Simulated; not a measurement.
**AlNi3: parallel and opposed starts**

Does AlNi3 prefer parallel or opposed moments?

Calculated with an electronic-structure code; PBE; plane-wave spin-polarised DFT, collinear, PAW, self-consistent single point; PAW set soft_1.

This is a report of a sequence of runs, with most program output left out.

## (1) Set-up

Symmetry: Pm-3m, No. 221, cubic system. Conventional cell: a = 3.523 Å, b = 3.523 Å, c = 3.523 Å, α = 90.00°, β = 90.00°, γ = 90.00°. Nearest to Al lie 12 Ni at 2.49 Å. Nearest to Ni lie 4 Al at 2.49 Å and 8 Ni at 2.49 Å. Farther neighbours are not listed.

## (2) Order 1, typed as ferro +++

A self-consistent run from these starting moments shows which magnetic state they lead to.

All moments start parallel, the simplest order.

input.yaml

```yaml
crystal:
  lattice:
    - [3.5230547267, 0.0, 0.0]
    - [0.0, 3.5230547267, 0.0]
    - [0.0, 0.0, 3.5230547267]
  atoms:
    - { symbol: Al, position: [0.0, 0.0, 0.0] }
    - { symbol: Ni, position: [0.0, 0.5, 0.5], spin: 1.0 }
    - { symbol: Ni, position: [0.5, 0.0, 0.5], spin: 1.0 }
    - { symbol: Ni, position: [0.5, 0.5, 0.0], spin: 1.0 }
magnetization:
  spin_polarized: true
kpoints:
  mp_grid: { grid: [10, 10, 10] }
hamiltonian:
  xc: pbe
  pseudopotentials: { kind: paw, paw: { folder: soft_1 } }
scf:
  occupations: { method: fermi_dirac, width: 0.05 }
  lower_state_search: "off"
checkpoint:
  write: ground.run
  compress: false
  write_wavefunctions: false
  write_every: 100000
```

Run with:

```console
$ dft run input.yaml --threads 4 --pin off --max-ram 8192MiB --backend cpu --events-out ev --progress --plain --runs-dir out
```

Elapsed: 4.9 s, on 4 threads of Arm Neoverse V1, shared host; peak memory 0.39 GiB; 18 s of CPU time.

Site moment by atom:

| atom | site moment (μB) |
| --- | --- |
| Al1 | -0.016 |
| Ni2 | 0.260 |
| Ni3 | 0.260 |
| Ni4 | 0.260 |

The run ends ferromagnetic, with moments up to 0.260 μB.

## (3) Start 2: antiferro q=(1/2,1/2,1/2) +−+−+−

Wavevectors q are in fractions of the reciprocal vectors of the first cell as typed.

Now an order with opposed moments, at the same cutoff and smearing.

This order needs a doubled cell of 8 atoms.

input.yaml, the sections that differ from step 2:

```yaml
crystal:
  lattice:
    - [7.0461094534, 0.0, 0.0]
    - [3.5230547267, 3.5230547267, 0.0]
    - [3.5230547267, 0.0, 3.5230547267]
  atoms:
    - { symbol: Al, position: [0.0, 0.0, 0.0] }
    - { symbol: Al, position: [0.5, 0.0, 0.0] }
    - { symbol: Ni, position: [0.5, 0.5, 0.5], spin: 1.0 }
    - { symbol: Ni, position: [0.0, 0.5, 0.5], spin: -1.0 }
    - { symbol: Ni, position: [0.0, 0.0, 0.5], spin: 1.0 }
    - { symbol: Ni, position: [0.5, 0.0, 0.5], spin: -1.0 }
    - { symbol: Ni, position: [0.0, 0.5, 0.0], spin: 1.0 }
    - { symbol: Ni, position: [0.5, 0.5, 0.0], spin: -1.0 }
kpoints:
  mp_grid: { grid: [5, 10, 10] }
# magnetization, hamiltonian, scf, checkpoint: as in step 2
```

Elapsed: 15 s, on 4 threads; peak memory 0.74 GiB; 59 s of CPU time.

The site moment vanishes on all atoms.

The run ends non-magnetic by the rule used here (no moment over 0.15 μB; the largest is 0.000), 2.48 meV an atom above the first run in free energy.

## (4) Start 3: antiferro q=(0,0,1/2) +−+−+−

The density is converged from the given moments; the state reached depends on that start.

This order needs a doubled cell of 8 atoms.

This run holds the same structure in another cell (a 7.046 → 3.523 Å, b 4.982 → 3.523 Å, c 4.982 → 7.046 Å, α 60.0 → 90.0°, β 45.0 → 90.0°, γ 45.0 → 90.0°).

input.yaml, the sections that differ from step 3:

```yaml
crystal:
  lattice:
    - [3.5230547267, 0.0, 0.0]
    - [0.0, 3.5230547267, 0.0]
    - [0.0, 0.0, 7.0461094534]
  atoms:
    - { symbol: Al, position: [0.0, 0.0, 0.0] }
    - { symbol: Al, position: [0.0, 0.0, 0.5] }
    - { symbol: Ni, position: [0.0, 0.5, 0.25], spin: 1.0 }
    - { symbol: Ni, position: [0.0, 0.5, 0.75], spin: -1.0 }
    - { symbol: Ni, position: [0.5, 0.0, 0.25], spin: 1.0 }
    - { symbol: Ni, position: [0.5, 0.0, 0.75], spin: -1.0 }
    - { symbol: Ni, position: [0.5, 0.5, 0.0], spin: 1.0 }
    - { symbol: Ni, position: [0.5, 0.5, 0.5], spin: -1.0 }
kpoints:
  mp_grid: { grid: [10, 10, 5] }
# magnetization, hamiltonian, scf, checkpoint: as in step 3
```

Elapsed: 27 s, on 4 threads; peak memory 0.69 GiB.

The site moment vanishes on all atoms.

The run ends non-magnetic by the rule used here (no moment over 0.15 μB; the largest is 0.000), 2.50 meV an atom above the first run in free energy.

## (5) Start 4: ferri ++−

input.yaml, the sections that differ from step 4:

```yaml
crystal:
  lattice:
    - [3.5230547267, 0.0, 0.0]
    - [0.0, 3.5230547267, 0.0]
    - [0.0, 0.0, 3.5230547267]
  atoms:
    - { symbol: Al, position: [0.0, 0.0, 0.0] }
    - { symbol: Ni, position: [0.0, 0.5, 0.5], spin: 1.0 }
    - { symbol: Ni, position: [0.5, 0.0, 0.5], spin: 1.0 }
    - { symbol: Ni, position: [0.5, 0.5, 0.0], spin: -1.0 }
kpoints:
  mp_grid: { grid: [10, 10, 10] }
# magnetization, hamiltonian, scf, checkpoint: as in step 4
```

It took 11 s on 4 threads; peak memory 0.52 GiB; 42 s of CPU time.

The run ends ferromagnetic, with moments up to 0.260 μB; some typed moments turned over.

## (6) Run 5 (antiferro q=(0,1/2,1/2) +−+−+−)

This order needs a doubled cell of 8 atoms.

input.yaml, the sections that differ from step 5:

```yaml
crystal:
  lattice:
    - [3.5230547267, 0.0, 0.0]
    - [0.0, 7.0461094534, 0.0]
    - [0.0, 3.5230547267, 3.5230547267]
  atoms:
    - { symbol: Al, position: [0.0, 0.0, 0.0] }
    - { symbol: Al, position: [0.0, 0.5, 0.0] }
    - { symbol: Ni, position: [0.0, 0.0, 0.5], spin: 1.0 }
    - { symbol: Ni, position: [0.0, 0.5, 0.5], spin: -1.0 }
    - { symbol: Ni, position: [0.5, 0.75, 0.5], spin: 1.0 }
    - { symbol: Ni, position: [0.5, 0.25, 0.5], spin: -1.0 }
    - { symbol: Ni, position: [0.5, 0.25, 0.0], spin: 1.0 }
    - { symbol: Ni, position: [0.5, 0.75, 0.0], spin: -1.0 }
kpoints:
  mp_grid: { grid: [10, 5, 10] }
# magnetization, hamiltonian, scf, checkpoint: as in step 5
```

Wall time 42 s (4 threads); peak memory 0.93 GiB.

The run ends non-magnetic by the rule used here (no moment over 0.15 μB; the largest is 0.000), 2.49 meV an atom above the first run in free energy.

## (7) Run 6 (antiferro q=(0,0,1/2) +−−++−)

This order needs a doubled cell of 8 atoms.

input.yaml, the sections that differ from step 6:

```yaml
crystal:
  lattice:
    - [3.5230547267, 0.0, 0.0]
    - [0.0, 3.5230547267, 0.0]
    - [0.0, 0.0, 7.0461094534]
  atoms:
    - { symbol: Al, position: [0.0, 0.0, 0.0] }
    - { symbol: Al, position: [0.0, 0.0, 0.5] }
    - { symbol: Ni, position: [0.0, 0.5, 0.25], spin: 1.0 }
    - { symbol: Ni, position: [0.0, 0.5, 0.75], spin: -1.0 }
    - { symbol: Ni, position: [0.5, 0.0, 0.25], spin: -1.0 }
    - { symbol: Ni, position: [0.5, 0.0, 0.75], spin: 1.0 }
    - { symbol: Ni, position: [0.5, 0.5, 0.0], spin: 1.0 }
    - { symbol: Ni, position: [0.5, 0.5, 0.5], spin: -1.0 }
kpoints:
  mp_grid: { grid: [10, 10, 5] }
# magnetization, hamiltonian, scf, checkpoint: as in step 6
```

Run time: 23 s. Hardware: 4 threads; peak memory 0.69 GiB.

The run ends non-magnetic by the rule used here (no moment over 0.15 μB; the largest is 0.000), 2.50 meV an atom above the first run in free energy.

## (8) Energies of the orders

Lowest of the starts tried; no proof of the ground state; «order kept» is no where a typed moment turned over or fell under 0.15 μB. Ranking, by row:

| typed order | final state | order kept | energy over the lowest (meV an atom) | energy (meV a magnetic atom) | largest moment (μB) | net moment (μB a cell) | atoms |
| --- | --- | --- | --- | --- | --- | --- | --- |
| ferro +++ | ferromagnetic | yes | 0 | 0 | 0.26 | 0.699 | 4 |
| ferri ++- | ferromagnetic | no | 0 | 0 | 0.26 | 0.699 | 4 |
| antiferro q=(1/2,1/2,1/2) +-+-+- | non-magnetic | no | 2.483 | 3.31 | 0 | 0 | 8 |
| antiferro q=(0,1/2,1/2) +-+-+- | non-magnetic | no | 2.486 | 3.314 | 0 | 0 | 8 |
| antiferro q=(0,0,1/2) +-+-+- | non-magnetic | no | 2.499 | 3.332 | 0 | 0 | 8 |
| antiferro q=(0,0,1/2) +--++- | non-magnetic | no | 2.499 | 3.332 | 0 | 0 | 8 |

## (9) Summary of results

```json
{"lowest state found": "ferromagnetic (typed ferro +++)", "largest site moment in that state": "0.260 μB", "net moment a cell in that state": "0.7 μB", "next state": "non-magnetic, 3.31 meV a magnetic atom higher"}
```

Of the runs that finished, the ferromagnetic state from the start «ferro +++» lies lowest, with moments up to 0.260 μB, 3.3 meV a magnetic atom below the next, a non-magnetic state. That difference is the free energy gained by forming the moments at this smearing; at zero width it is larger. 5 of 6 starts lost or turned typed moments, so their energies belong to the state reached, not the one typed. These are free energies at a smearing of 0.05 eV; extrapolated to zero width the step to the next state is 5.77 meV a magnetic atom.

To bear in mind: Only free energies at a smearing of 0.05 eV are compared; with states at the Fermi level the differences shift at zero width. Only 2 distinct collinear end states were compared; further patterns, canted and longer-period orders are not in the ranking. The cell is a computed entry of a database, at its computed volume; whether it is the phase that this substance takes at low temperature was not checked, so the results belong to this structure alone. The program's own search for lower states was off in the run that this rests on.

[Logs and program files are shortened in this print: banners, set-up blocks, solver, clock and traceback lines can be left out without a mark of their own.]

[Logs are printed without paths, hosts, clocks, repeated set-up lines and the standing remarks that a program may print on its own settings, such as how far it seeks lower states.]

[Hosts, paths, dates, database ids (printed as entryN), source tags and the programs' standing remarks are cut or masked in the printed files.]

[Where a cell is said to come from a database of computed structures, the database is the Materials Project.]
